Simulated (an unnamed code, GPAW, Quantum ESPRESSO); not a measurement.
# Monolayer T-VSe2: surface electronic structure, part 8 of 8

Aim: the bands that angle-resolved photoemission would see on monolayer T-VSe2, and the vacuum level. The plain 1×1 cell leaves out the charge-density wave that the real sheet forms.

unnamed code, Quantum ESPRESSO 7.5 and GPAW 26.7.0; DFT, PBEsol, plane-wave PAW, default files, scalar-relativistic (the session's first sound run).

So far, work function, upper face (eV): step 2 (relaxation, PBEsol) 5.11; step 4 (with LDA) 5.35; step 5 (with spin–orbit coupling, PBEsol spin-orbit) 5.08; step 7 (Quantum ESPRESSO: planar potential) 5.08; step 10 (the same cell in GPAW, PBEsol, GPAW) 5.09.

### 11. GPAW with atomic orbitals

This step: DFT, PBEsol, PAW datasets of GPAW, numerical atomic orbitals (LCAO), scalar-relativistic (GPAW 26.7.0).

An atomic-orbital basis pays off in large cells; this run shows what it costs in accuracy.

run.py reads:

```python
import json
import numpy as np
from ase import Atoms
from ase.parallel import paropen
from gpaw import GPAW, PW, FermiDirac, Mixer, MixerDif, setup_paths

setup_paths.insert(0, '.')
atoms = Atoms(['Se', 'V', 'Se'],
              cell=[[3.355, 0.0, 0.0], [-1.6775, 2.905515, 0.0], [0.0, 0.0, 18.067]],
              scaled_positions=[[0.333333, 0.666667, 0.585311], [0.0, 0.0, 0.5], [0.666667, 0.333333, 0.414689]],
              pbc=(True, True, True),
              magmoms=[0.0, 2.0, 0.0])
params = dict(mode='lcao',
              xc='PBEsol',
              kpts={'size': (12, 12, 1), 'gamma': True},
              occupations=FermiDirac(0.02),
              nbands=-8,
              maxiter=200,
              txt='gs.txt',
              basis='dzp',
              h=0.2,
              mixer=MixerDif(0.05, 8, 80))
atoms.calc = calc = GPAW(**params)
atoms.get_potential_energy()
ef = calc.get_fermi_level()
nk, ns = len(calc.get_ibz_k_points()), calc.get_number_of_spins()
out = dict(free=atoms.get_potential_energy(force_consistent=True), ef=ef, nel=calc.get_number_of_electrons(), cell=atoms.cell[:], frac=atoms.get_scaled_positions(wrap=False),
           eig=[[calc.get_eigenvalues(k, s) for k in range(nk)] for s in range(ns)], forces=atoms.get_forces(apply_constraint=False), moments=atoms.get_magnetic_moments())
out['v'] = calc.get_electrostatic_potential().mean(axis=(0, 1))
out['site_potential'] = calc.get_atomic_electrostatic_potentials()
dos = calc.dos(shift_fermi_level=False)
e = ef + np.arange(-30, 12, 0.05)
out['e'], out['dos'] = e - ef, dos.raw_dos(e, width=0.12)
kpts = [[0.333333, 0.333333, 0.0], [0.316667, 0.316667, 0.0], [0.3, 0.3, 0.0], [0.283333, 0.283333, 0.0], ..., [0.35, 0.3, 0.0]]  # list cut here
bands = calc.fixed_density(kpts=kpts, symmetry='off', txt='bands.txt')
out['band_e'] = [[bands.get_eigenvalues(k, s) for k in range(len(kpts))] for s in range(ns)]
bands.write('bands.gpw', mode='all')
with paropen('out.json', 'w') as f:
    json.dump(out, f, default=lambda a: a.tolist())
```

Run with:

```bash
gpaw-setup -f PBEsol Se > setup.log
gpaw-setup -f PBEsol V > setup.log
OMP_NUM_THREADS=1 mpirun -n 4 gpaw python run.py > run.log
```

Numbers of over 12 decimals in the logs are rounded to 6 here.

Log:

```text
__  _  _
 | _ |_)|_||  |
 |__||  | ||/\| - 26.7.0

units:  Angstrom and eV
cores:  4
OpenMP: True

Versions:

Paths:

Git-hashes:

OMP_NUM_THREADS: 1

Environment variables:
  GPAW_CPUPY:          False
  GPAW_DEBUG:          False
  GPAW_MPI_BACKEND:    cgpaw
  GPAW_MPI_OPTIONS:    None
  GPAW_NO_C_EXTENSION: False
  GPAW_NO_GPU_MPI:     False
  GPAW_TRACE:          False
  GPAW_USE_GPUS:       False

Input parameters:
  mode=LCAO(),
  basis={'default': 'dzp'},
  h=0.2,
  kpts=MonkhorstPack(size=(12, 12, 1), gamma=True),
  maxiter=200,
  mixer=Pulay(name='pulay', nmaxold=8, beta=0.05, weight=80, sigma=0.015, g_ss=None),
  nbands=-8,
  occupations=Occupations(name='fermi-dirac', width=0.02, fixmagmom=False),
  xc=XC(name='PBEsol')

         Se

       V
            Se

Atoms  # Å, Bohr magnetons
|   | symbol |         x |        y |         z |    initial magnetic moments |
|---|--------|-----------|----------|-----------|-----------------------------|
| 0 |     Se | -0.000002 | 1.937011 | 10.574814 | ( 0.0000,  0.0000,  0.0000) |
| 1 |      V |  0.000000 | 0.000000 |  9.033500 | ( 0.0000,  0.0000,  2.0000) |
| 2 |     Se |  1.677502 | 0.968504 |  7.492186 | ( 0.0000,  0.0000,  0.0000) |

Unit cell  # Å
| periodic |         x |        y |         z |   lengths |     angles |
|----------|-----------|----------|-----------|-----------|------------|
|      yes |  3.355000 | 0.000000 |  0.000000 |  3.355000 |  90.000000 |
|      yes | -1.677500 | 2.905515 |  0.000000 |  3.355000 |  90.000000 |
|      yes |  0.000000 | 0.000000 | 18.067000 | 18.067000 | 120.000002 |

Number of symmetries: 2
Symmetry operations  # r_c * U_cc + t_c -> r_c
|   | kind |            matrix            |
|---|------|------------------------------|
| 0 |  E   |  1, 0, 0,  0, 1, 0,  0, 0, 1 |
| 1 |  i   | -1, 0, 0,  0,-1, 0,  0, 0,-1 |

BZ-sampling:
  Number of BZ points: 144
  Number of IBZ points: 74

  Monkhorst-Pack size: [12, 12, 1]
  Monkhorst-Pack shift: [0.041667, 0.041667, 0.0]

K-points  # in reciprocal-cell coordinates
|     |                                coordinates |     weight |
|-----|--------------------------------------------|------------|
|   0 | ( -0.00000000,  -0.00000000,   0.00000000) | 0.00694444 |
|   1 | ( -0.00000000,   0.08333333,   0.00000000) | 0.01388889 |
|   2 | ( -0.00000000,   0.16666667,   0.00000000) | 0.01388889 |
|   3 | ( -0.00000000,   0.25000000,   0.00000000) | 0.01388889 |
|   4 | ( -0.00000000,   0.33333333,   0.00000000) | 0.01388889 |
|   5 | ( -0.00000000,   0.41666667,   0.00000000) | 0.01388889 |
[...]
| ... |                                            |            |
[...]
basis functions: 55
Spin-components: 2 (collinear spins)
Bands:           21
Projectors:      16
Spin-degeneracy: 1
Datatype:        <class 'complex'>

  Storage: CPU
  Wave functions: 2_735_040 bytes (683_760 per core)

Parallelization:
  kpt:    4
  domain: 1
  band:   1

Density:
  Valence electrons: 25.0
  Components: 2
  Grid points: [16 16 92]
  Charge: 0.0  # |e|

Potential:
  Grid points: [16 16 92]

species:
  Se:
    name:    Selenium
    Z:       34.0
    valence: 6
    core:    28
    charge:  0.0  # [|e|]
    compensation charges:
      type: gauss
      rc: 0.27  # [Å]
      lmax: 2
    cutoffs:
      filter: 1.77  # [Å]
      core: 2.67  # [Å]
    projectors
    | kind |    occ | energy [eV] | rcut [Å] |
    |------|--------|-------------|----------|
    |   4s |  2.000 |     -17.281 |    0.847 |
    |   4p |  4.000 |      -6.511 |    1.005 |
    |    s |        |       9.930 |    0.847 |
    |    p |        |      20.700 |    1.005 |
    |    d |        |       0.000 |    0.847 |

    LCAO basis set for Se:
      Name: dzp
      File: Se.dzp.basis.gz
      Number of radial functions: 5
      Number of spherical harmonics: 13
[...]
l=1, rc=7.8906 Bohr: 4p-dz split-valence wave
        l=2, rc=3.6562 Bohr: 3d-dz split-valence wave
        l=1, rc=9.5312 Bohr: p-type Gaussian polarization
      Number of RI-basis functions 0

Reference energy: -157909.401751  # eV

eigensolver:
  <gpaw.new.lcao.eigensolver.LCAOEigensolver object at 0x1494fcec8a70>
density mixing:
  Pulay-Mixer
  Linear mixing parameters: 0.05
  Old densities: 8
  Fourier metric: weight=80, sigma=0.015

occupation numbers:
  Fermi-Dirac:
    width: 0.0200  # eV

FastPoissonSolver using
    Stencil: 8*3+1=25 point O(h^6) finite-difference Laplacian
    FFT axes: [np.int64(0), np.int64(1), np.int64(2)]
    FST axes: []

xc functional:
  name: PBEsol with 2 nearest neighbor stencil
interpolation: tri-quintic # 5. degree polynomial

convergence criteria:
- Maximum [total energy] change in last 3 cyles: 0.0005 eV / valence electron
- Maximum integral of absolute [dens]ity change: 0.0001 electrons / valence electron
- Maximum integral of absolute [eigenst]ate change: 4e-08 eV^2 / valence electron
maximum number of iterations: 200

SCF iterations
|iter     |      energy | eigst |  dens |  magmom |
|---------|-------------|-------|-------|---------|
|iter:   1|  -18.457317 |      c|       |  +1.9713|
|iter:   2|  -18.211618 |      c| -0.97 |  +1.9293|
|iter:   3|  -18.112368 |      c| -1.06 |  +1.8481|
|iter:   4|  -18.079318 |      c| -1.13 |  +1.5075|
|iter:   5|  -18.071988 |      c| -1.34 |  +1.4132|
|iter:   6|  -18.132687 |      c| -1.46 |  +1.1652|
|iter:   7|  -18.112757 |      c| -1.47 |  +1.0077|
|iter:   8|  -18.114973 |      c| -1.74 |  +0.8942|
|iter:   9|  -18.116675c|      c| -1.98 |  +0.8442|
|iter:  10|  -18.098781 |      c| -2.07 |  +0.9978|
|iter:  11|  -18.120290 |      c| -1.89 |  +0.7769|
|iter:  12|  -18.120955 |      c| -2.47 |  +0.7605|
|iter:  13|  -18.120890c|      c| -2.53 |  +0.7651|
|iter:  14|  -18.122137c|      c| -2.55 |  +0.7103|
|iter:  15|  -18.122140c|      c| -3.30 |  +0.7129|
|iter:  16|  -18.122140c|      c| -3.40 |  +0.7121|
|iter:  17|  -18.122146c|      c| -3.41 |  +0.7152|
|iter:  18|  -18.122150c|      c| -3.50 |  +0.7162|
|iter:  19|  -18.122154c|      c| -3.68 |  +0.7248|
|iter:  20|  -18.122156c|      c| -3.53 |  +0.7202|
|iter:  21|  -18.122156c|      c| -4.45c|  +0.7202|

Converged in 21 steps
Energy contributions relative to reference atoms: (reference = -157909.401751)

Energy contributions:
  Kinetic:          23.230607
  Coulomb:         -23.296547
  Zero:              0.142680
  External:          0.000000
  Xc:              -18.197929
  Entropy:          -0.001934
  Spinorbit:         0.000000
  ----------------------------
  Free energy:     -18.123122
  Extrapolated:    -18.122156

dipole moment: (-4.059510, -7.031277, -0.000000)  # |e|*Ang

Total magnetic moment: (0.000000, 0.000000, 0.720195)

Local magnetic moments
|        x |        y |         z |
|----------|----------|-----------|
| 0.000000 | 0.000000 | -0.032989 |  # Se   0
| 0.000000 | 0.000000 |  0.714255 |  # V    1
| 0.000000 | 0.000000 | -0.032989 |  # Se   2

Fermi level: -0.936
Eigenvalues  # (at kpt = [-0.000, -0.000, 0.000])
| band index |      eig [eV] | occ [0-1] |      eig [eV] | occ [0-1] |
|------------|---------------|-----------|---------------|-----------|
|          0 |       -65.793 |     1.000 |       -65.055 |     1.000 |
|        ... |               |           |               |           |
|          4 |       -15.435 |     1.000 |       -15.439 |     1.000 |
|          5 |       -14.404 |     1.000 |       -14.433 |     1.000 |
|          6 |        -6.267 |     1.000 |        -6.140 |     1.000 |
|          7 |        -3.512 |     1.000 |        -3.265 |     1.000 |
|          8 |        -3.512 |     1.000 |        -3.265 |     1.000 |
[...]
|         17 |         5.783 |     0.000 |         5.877 |     0.000 |
|         18 |         5.808 |     0.000 |         5.878 |     0.000 |
|        ... |               |           |               |           |
|         20 |         9.288 |     0.000 |         9.397 |     0.000 |

No gap
No difference between direct/indirect transitions

Forces  # eV/Ang
|        x |        y |        z |
|----------|----------|----------|
| -0.00012 |  0.00022 |  0.34869 |  # Se   0
|  0.00000 |  0.00000 |  0.00000 |  # V    1
|  0.00012 | -0.00022 | -0.34869 |  # Se   2

```

This step gave:

* free energy: -18.12 eV
* Fermi energy: -0.9357 eV
* site moments: -0.033, 0.714, -0.033 μB
* absolute magnetization: 0.7802 μB
* work function, upper face: 5.012 eV
* work function, lower face: 5.012 eV
* DOS at the Fermi level: 1.54 states/eV/cell

A(k,E), total, spin up over k along the path and E. Zero: Fermi level.

Values in eV⁻¹, 12 rows by 16 columns, each cell a mean:
```
1.72 0.76 0.65 1.57 1.70 0.88 0.23 0.52 1.06 1.04 1.17 0.64 0.41 0.96 1.25 1.76
0.40 0.84 0.96 0.58 0.43 0.46 0.39 0.43 0.65 0.67 0.35 0.28 0.27 0.28 0.41 0.38
2.50 2.30 1.98 1.88 1.86 1.81 1.91 1.84 1.70 1.77 1.84 1.79 1.72 1.80 2.07 2.48
0.59 0.79 1.07 1.13 1.16 1.58 2.59 2.12 1.24 0.91 0.56 0.49 0.58 1.10 0.99 0.61
0.13 0.15 0.30 1.00 1.59 2.11 0.75 1.41 2.18 2.06 1.84 1.85 1.80 0.48 0.16 0.13
0.34 0.73 1.11 1.52 1.79 1.09 1.46 1.24 1.38 1.06 1.32 1.20 1.12 1.65 0.68 0.34
2.34 2.28 2.05 1.28 1.11 1.51 1.60 1.63 1.11 1.25 0.93 1.38 1.76 1.97 2.52 2.35
0.98 1.32 1.24 1.57 0.99 0.32 0.13 0.17 0.73 1.23 1.37 0.86 0.56 0.56 1.14 1.01
2.50 1.71 1.80 1.23 0.96 0.48 0.23 0.32 0.78 1.17 1.54 1.06 0.93 0.96 1.11 2.37
0.37 0.48 0.18 0.10 0.17 0.61 0.84 0.77 0.33 0.11 0.29 0.96 0.82 0.93 1.01 0.46
0.07 0.07 0.05 0.04 0.04 0.05 0.06 0.06 0.04 0.04 0.05 0.15 0.43 0.30 0.11 0.07
0.03 0.03 0.03 0.02 0.02 0.02 0.02 0.02 0.02 0.02 0.03 0.04 0.05 0.05 0.04 0.03
```
Columns: k along the path (Å⁻¹) from 0 to 2.95; rows upwards: E (eV) from -7.7 to 2.75.

Peaks of A(k,E) at the labelled points: for each region the eleven nearest the zero at most, each over 6 % of that point's highest, and the highest may be left out; weight and spread sum the levels within three half widths or 0.3 eV, so near peaks share levels. Peaks of the spectral function, the first 40 of 67 rows:

```
point  weight on  E (eV)  A (1/eV)  weight near the peak  rms spread of levels (eV)
    K      total   -4.66     11.53                     6                      0.052
    K      total   -3.36     4.857                     2                      0.009
    K      total   -2.72     7.585                     4                      0.062
    K      total     0.5     5.334                     3                      0.108
    K      total    1.14     6.122                     3                      0.053
    K      total    2.36     5.146                     4                      0.163
    K      total    2.66     5.109                     4                      0.163
    K        top   -4.66     3.443                 1.793                      0.052
    K        top   -3.36     1.817                 0.777                      0.009
    K        top   -2.72     2.136                 1.115                      0.062
    K        top     0.5     0.822                 0.393                      0.077
    K        top    1.16     0.816                 0.367                      0.039
    K        top    2.36     1.304                 1.013                      0.163
    K        top    2.66     1.268                 1.013                      0.163
    K     middle   -4.66     1.716                 0.886                       0.05
    K     middle   -2.72     2.012                  1.09                      0.062
    K     middle     0.5     2.762                 1.638                      0.112
    K     middle    1.12     3.358                 1.684                      0.055
    K     middle    2.36      1.56                 1.212                      0.163
    K     middle    2.66       1.6                 1.212                      0.163
    Γ      total   -5.26     3.646                     2                      0.064
    Γ      total   -2.56     5.777                     4                      0.123
    Γ      total   -2.34     6.065                     6                      0.261
    Γ      total   -1.96      5.15                     4                      0.194
    Γ      total    -0.5     5.095                     3                      0.149
    Γ      total    -0.2     3.816                     5                       0.32
    Γ      total    0.22     5.738                     4                      0.246
    Γ      total    0.76     9.145                     5                      0.113
    Γ        top   -5.26     0.908                 0.499                      0.064
    Γ        top   -2.54     1.064                 0.708                      0.123
    Γ        top   -2.34     1.141                  1.34                      0.271
    Γ        top   -1.94     1.501                 0.981                      0.186
    Γ        top    -0.2     0.682                 0.453                      0.248
    Γ        top    0.78     3.278                 1.729                      0.093
    Γ     middle   -5.28     1.255                 0.689                      0.063
    Γ     middle   -2.56     2.066                 1.409                      0.123
    Γ     middle   -2.36     1.901                 1.578                      0.199
    Γ     middle    -0.5     2.411                 1.226                      0.111
    Γ     middle     0.2     2.265                 1.305                      0.182
    M      total   -5.92     3.919                     2                      0.052
```

From the Fermi level. Planar mean, electrostatic potential against z:

```csv
z (Å),"planar mean, electrostatic potential (eV)"
0.0,5.01
0.5,5.01
1.0,5.01
1.5,5.01
2.0,5.01
2.5,5.01
3.0,5.01
3.5,5.01
4.0,5.01
4.5,5.01
5.0,5.00
5.5,4.93
6.0,4.51
6.5,2.41
7.0,-6.14
7.5,-19.6
8.0,-8.10
8.5,-6.53
9.0,-13.1
9.5,-7.43
10.0,-6.82
10.5,-19.4
11.0,-8.17
11.5,1.82
12.0,4.38
12.5,4.91
13.0,5.00
13.5,5.01
14.0,5.01
14.5,5.01
15.0,5.01
15.5,5.01
16.0,5.01
16.5,5.01
17.0,5.01
17.5,5.01
```

The DOS has structure finer than the step of the table below, so its rows give means over 0.5 eV, whole bins alone (the curve runs from -15.8 to 6.75 eV). Peaks (eV: height): -12.65: 5.08, -4.75: 4.42, -3.25: 3.18, -2.65: 4.77, 0.75: 4.84, 1.15: 4.02, 2.95: 4.35.

The DOS by E, zero at the Fermi level; means over each step:

```csv
E (eV),DOS (states/eV/cell)
-15.0,1.0e-4
-14.5,0.287
-14.0,0.648
-13.5,1.18
-13.0,2.55
-12.5,3.32
-12.0,0.0130
-11.5,0
-11.0,0
-10.5,0
-10.0,0
-9.5,0
-9.0,0
-8.5,0
-8.0,0
-7.5,0
-7.0,0
-6.5,0
-6.0,0.279
-5.5,0.935
-5.0,2.25
-4.5,3.04
-4.0,1.47
-3.5,2.51
-3.0,3.00
-2.5,4.32
-2.0,2.42
-1.5,2.20
-1.0,1.33
-0.5,1.54
0.0,1.58
0.5,3.65
1.0,3.53
1.5,1.96
2.0,1.35
2.5,2.30
3.0,3.34
3.5,0.986
4.0,1.0e-4
4.5,0
5.0,0
5.5,0.0304
6.0,0.806
6.5,1.40
```

Levels are drawn here with a half width of 0.15 eV, so heights of A(k,E) don't compare between steps with other widths.

### 12. Cross-check between programs

Each program ran the same cell and functional with its own potentials and basis. Levels are from each run's zero of energy. The LCAO run uses a double-zeta polarised basis, which isn't converged: its levels can miss those of plane waves by tenths of an eV or more, filled ones included.

```csv
quantity,unnamed code,QE,GPAW,GPAW LCAO
"work function, upper face (eV)",5.08,5.08,5.09,5.01
level at K (eV),0.32,0.31,0.31,0.28
level at K (eV),0.55,0.55,0.54,0.51
level at K (eV),1.08,1.08,1.07,1.05
level at K (eV),1.18,1.18,1.18,1.16
level at Γ (eV),-0.47,-0.47,-0.48,-0.51
level at Γ (eV),-0.22,-0.22,-0.22,-0.20
level at Γ (eV),0.22,0.22,0.22,0.20
level at Γ (eV),0.46,0.46,0.46,0.50
level at M (eV),-0.97,-0.97,-0.97,-0.97
level at M (eV),-0.40,-0.40,-0.40,-0.38
level at M (eV),0.39,0.39,0.38,0.34
level at M (eV),0.85,0.84,0.84,0.80
```

### 13. Results

| Quantity | Value |
| --- | --- |
| work function | 5.08 eV |

The Fermi level of monolayer T-VSe2 lies 5.08 eV below the vacuum. At 21.2 eV the valence spectrum has its highest listed peaks within 10.8 eV at 0.4 eV (V 3d), 1.8 eV (Se 4p), 2.5 eV (Se 4p) and 4.6 eV (Se 4p). At 1486.7 eV the valence spectrum has its highest listed peaks within 13 eV at 0.5 eV (Se 4p), 1.8 eV (Se 4p), 2.5 eV (Se 4p), 4.6 eV (Se 4p) and 12.7 eV (Se 4s). The shell named is the one with most of the intensity, cross sections included, not always the one with most states there. In the main run, from 1486.7 eV towards hard X-rays the Se 4s share grows by 27 points, as its cross section falls more slowly with photon energy than those of the shells it gains on. With LDA, the work function moves from 5.08 to 5.35 eV. With spin-orbit coupling on, the work function stays within 0.02 eV. The plane-wave programs agree on the work function, upper face to 0.01 eV. Over the 12 levels in this table, those of QE differ from the unnamed code's by 0.002 eV on average and 0.004 eV at most, matching each to the nearest level within 0.3 eV. Over the 12 levels in this table, those of GPAW differ from the unnamed code's by 0.006 eV on average and 0.013 eV at most, matching each to the nearest level within 0.3 eV. Over the 12 levels in this table, those of GPAW LCAO differ from the unnamed code's by 0.032 eV on average and 0.058 eV at most, matching each to the nearest level within 0.3 eV. The state is magnetic, reached from one typed start; no other magnetic start was tried. This material forms a charge-density wave below an ordering temperature, which the 1×1 cell can't hold. The in-plane lattice is the parent's, not this functional's own. Small or evenly spaced maxima in the DOS and spectra can be ripples of the k-mesh.

[Logs are printed without paths, hosts, clocks, repeated set-up lines and the standing remarks that a program may print on its own settings, such as how far it seeks lower states.]

[Hosts, paths, dates, database ids (printed as entryN), source tags and the programs' standing remarks are cut or masked in the printed files.]

[Maps of the electrostatic potential energy from the unnamed code leave out the sawtooth potential of an applied field or a dipole correction, so their vacuum need not be flat; work functions include it.]
